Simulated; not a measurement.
# VBr3: checking a spin model with pencil and paper

The couplings of VBr3 come from one DFT run. What ordering temperature do they give in mean field, and can the program's values be reproduced by hand?

Main program and level: unnamed code; PBEsol with U = 3.2 eV on V d; plane-wave spin-polarised DFT, collinear, default PAW files, exchange couplings from one run's states.

In doubt: couplings from runs with rigid moments are approximate, which bears on exchange couplings and what follows from them.

## (1) The starting structure

It takes space group P6_3/mmc (No. 194, hexagonal). Conventional cell: a = 9.943 Å, b = 9.943 Å, c = 3.363 Å, α = 90.00°, β = 90.00°, γ = 120.00°. Nearest to V lie 6 Br at 2.56 Å. Nearest to Br lie 2 V at 2.56 Å. Farther neighbours and most contacts between anions are not listed.

Structure file:

```cif
data_structure
_symmetry_space_group_name_H-M 'P 1'
_symmetry_Int_Tables_number 1
_cell_length_a 9.9427
_cell_length_b 9.9427
_cell_length_c 6.7270
_cell_angle_alpha 90.000
_cell_angle_beta 90.000
_cell_angle_gamma 120.000
_cell_volume 575.92
loop_
_atom_site_label
_atom_site_type_symbol
_atom_site_fract_x
_atom_site_fract_y
_atom_site_fract_z
_atom_site_occupancy
V1 V 0.66667 0.33333 0.12500 1
V2 V 0.66667 0.33333 0.62500 1
V3 V 0.33333 0.66667 0.37500 1
V4 V 0.33333 0.66667 0.87500 1
Br5 Br 0.44195 0.22098 0.37500 1
Br6 Br 0.44195 0.22098 0.87500 1
Br7 Br 0.77902 0.22098 0.37500 1
Br8 Br 0.77902 0.22098 0.87500 1
Br9 Br 0.77902 0.55805 0.37500 1
Br10 Br 0.77902 0.55805 0.87500 1
Br11 Br 0.55805 0.77902 0.12500 1
Br12 Br 0.55805 0.77902 0.62500 1
Br13 Br 0.22098 0.77902 0.12500 1
Br14 Br 0.22098 0.77902 0.62500 1
Br15 Br 0.22098 0.44195 0.12500 1
Br16 Br 0.22098 0.44195 0.62500 1
```

## (2) Given

Contents of input.yaml:

```yaml
crystal:
  lattice:
    - [9.9426835991, 0.0, 0.0]
    - [-4.9713417996, 8.6106165786, 0.0]
    - [0.0, 0.0, 6.72699]
  atoms:
    - { symbol: V, position: [0.66666667, 0.33333333, 0.125], spin: 1.9 }
    - { symbol: V, position: [0.66666667, 0.33333333, 0.625], spin: -1.9 }
    - { symbol: V, position: [0.33333333, 0.66666667, 0.375], spin: 1.9 }
    - { symbol: V, position: [0.33333333, 0.66666667, 0.875], spin: -1.9 }
    - { symbol: Br, position: [0.44195, 0.220975, 0.375] }
    - { symbol: Br, position: [0.44195, 0.220975, 0.875] }
    - { symbol: Br, position: [0.779025, 0.220975, 0.375] }
    - { symbol: Br, position: [0.779025, 0.220975, 0.875] }
    - { symbol: Br, position: [0.779025, 0.55805, 0.375] }
    - { symbol: Br, position: [0.779025, 0.55805, 0.875] }
    - { symbol: Br, position: [0.55805, 0.779025, 0.125] }
    - { symbol: Br, position: [0.55805, 0.779025, 0.625] }
    - { symbol: Br, position: [0.220975, 0.779025, 0.125] }
    - { symbol: Br, position: [0.220975, 0.779025, 0.625] }
    - { symbol: Br, position: [0.220975, 0.44195, 0.125] }
    - { symbol: Br, position: [0.220975, 0.44195, 0.625] }
magnetization:
  spin_polarized: true
kpoints:
  mp_grid: { grid: [4, 4, 5] }
  band_path:
    path:
      - [0.0, 0.0, 0.0]
      - [0.5, 0.0, 0.0]
      - [0.3333333333, 0.3333333333, 0.0]
      - [0.0, 0.0, 0.0]
      - [0.0, 0.0, 0.5]
      - [0.5, 0.0, 0.5]
      - [0.3333333333, 0.3333333333, 0.5]
    npoints: 11
hamiltonian:
  xc: pbesol
  hubbard:
    sites: [{ species: V, l: d, u_eff: 3.2, starting_ns: occupation_matrices }]
scf:
  occupations: { method: fermi_dirac, width: 0.1 }
  lower_state_search: "off"
output:
  write_bands: true
  eigenstates:
    nscf_kmesh: { grid: [4, 4, 5] }
    top_band: c136
    exchange_couplings: { magnetic: [{ species: V }] }
checkpoint:
  read: ground.run
```

Started as:

```bash
> dft run input.yaml --threads 8 --pin off --max-ram 15360MiB --backend cpu --events-out ev --progress --plain --runs-dir out
```

Numbers of over 12 decimals in the logs are rounded to 6 here.

Log:

```text
[...]
k-point 0 ↑: bands = [... 64 lower, 0.9830, 0.9911, 0.9950, 1.0199, 3.0231, 3.0251, 3.8750, 3.8753, ... 16 higher]
  k-point 1 ↑: bands = [... 64 lower, 1.0106, 1.1210, 1.1484, 1.1578, 3.0866, 3.0892, 3.6871, 3.6875, ... 16 higher]
  k-point 2 ↑: bands = [... 64 lower, 1.0798, 1.1386, 1.3372, 1.3422, 3.2024, 3.2041, 3.4408, 3.4414, ... 16 higher]
  k-point 41 ↓: bands = [... 64 lower, 0.7874, 0.9123, 1.3128, 1.3776, 3.1975, 3.2140, 3.4171, 3.4771, ... 16 higher]
Occupation matrices written to <dir>
[key lines of the parts left out:]
SCF converged after 14 iterations
Magnetization: -0.0000 μB (68.0000 up, 68.0000 down)
Free energy (F): -44382.500261 eV
Fermi energy:    2.186046 eV
```

Elapsed: 7.6 min, on 8 threads of Arm Neoverse V2, shared host; peak memory 8.9 GiB; 60 min of CPU time.

No rotation is typed; constrained moments failed or did not fit here, and the run fell back to rigid ones.

This run about the antiferromagnetic state, at rigid moments, gave the couplings below. The convention is E = −Σ J_ij e_i·e_j over ordered pairs of unit vectors, so every pair counts twice and J > 0 favours parallel moments. The V atoms that carry the moments see the same couplings, so one of them stands for all; s is +1 for neighbours whose moment is parallel in this state and −1 for opposed ones.

```
distance (Å)  neighbours z   s  J (meV)
        3.36             2  -1    -5.67
        5.98             2  +1   0.0271
        5.98             1  +1  0.00035
        5.98             2  -1   0.0266
        5.98             1  -1    5e-05
        6.73             2  +1   -0.769
```

Shells beyond 6.73 Å are left out: from this cut on the running sum stays, over the next shells, within 2.5 % of the sum out to 10.5 Å, so closeness to the program's value is partly built in; the exercise shows the formula.

## (3) Mean-field temperature

In mean field each spin sees h = 2 J₀ m along its own direction, with J₀ = Σ z s J (the 2 comes from counting each pair twice). For classical unit spins m = coth x − 1/x with x = h/k_BT, which is x/3 for small x, so order sets in at k_BT = 2 J₀/3.

| distance (Å) | z × s × J | term (meV) | running J₀ (meV) | 2 J₀/3k_B (K) |
| --- | --- | --- | --- | --- |
| 3.36 | 2 × (-1) × (-5.67) | 11.3 | 11.3 | 87.7 |
| 5.98 | 2 × (+1) × (0.0271) | 0.0542 | 11.4 | 88.2 |
| 5.98 | 1 × (+1) × (0.00035) | 3.5e-4 | 11.4 | 88.2 |
| 5.98 | 2 × (-1) × (0.0266) | -0.0532 | 11.3 | 87.7 |
| 5.98 | 1 × (-1) × (5e-05) | -5.0e-5 | 11.3 | 87.7 |
| 6.73 | 2 × (+1) × (-0.769) | -1.54 | 9.80 | 75.8 |

With k_B = 0.08617 meV/K: T = 2 × 9.803 / (3 × 0.08617) = 75.8 K. The program, summing all shells, gives 76.4 K.

## (4) A check against total energies

The energy of a collinear order is −Σ z s J a spin, with the signs s of that order. Summed by program over every pair out to 10.5 Å, against the free energies of self-consistent runs at a smearing of 0.1 eV (meV a magnetic atom, above «antiferro q=(0,0,1/2) +−+−»; q in fractions of the reciprocal vectors of the smallest cell):

| typed order | from the couplings | self-consistent | largest moment (μB) |
| --- | --- | --- | --- |
| ferro ++ | 22.6 | 22.5 | 1.93 |

## (5) Results

| Property | Result |
| --- | --- |
| J₀ from the table | 9.80 meV |
| mean-field temperature by hand | 75.8 K |
| mean-field temperature of the program | 76.4 K |

**Reading.** The table gives J₀ = 9.80 meV and a mean-field temperature of 75.8 K, 0.78 % from the program's value. Summed by distance, the neighbours at 3.36 Å support the order most, with 11.3 meV. The negative terms, 3 of 6, work against the order and lower J₀ by 1.59 meV together. The couplings miss the energies of the other orders by up to 1 %; leaving out the last 1 Å of pairs moves the sums by up to 0.194 meV. Mean field leaves out fluctuations and overshoots; the program gave no Tyablikov temperature for this state.

What this leaves open: In sibling runs with other settings (the Hubbard U; 1 of 1 at rigid moments) this order is in none of them the lowest by its couplings. This exercise is set only for crystals whose listed pairs give the program's mean-field value within 4 %, so that agreement is no test of the method. Temperatures are for classical spins of fixed length. Couplings at rigid moments can miss size and sign. The cell is a computed entry of a database, at its computed volume; whether it is the phase that this substance takes at low temperature was not checked, so the results belong to this structure alone. Left out of this account: 2 Monte Carlo runs that failed a check (kept pairs that miss the full mean field or do not join the spins in all directions, a cold end out of equilibrium, or a doubtful anisotropy). The program's own search for lower states was off in the run that this rests on.

[Logs and program files are shortened in this print: banners, set-up blocks, solver, clock and traceback lines can be left out without a mark of their own.]

[Logs are printed without paths, hosts, clocks, repeated set-up lines and the standing remarks that a program may print on its own settings, such as how far it seeks lower states.]

[Hosts, paths, dates, database ids (printed as entryN), source tags and the programs' standing remarks are cut or masked in the printed files.]

[Where a cell is said to come from a database of computed structures, the database is the Materials Project.]
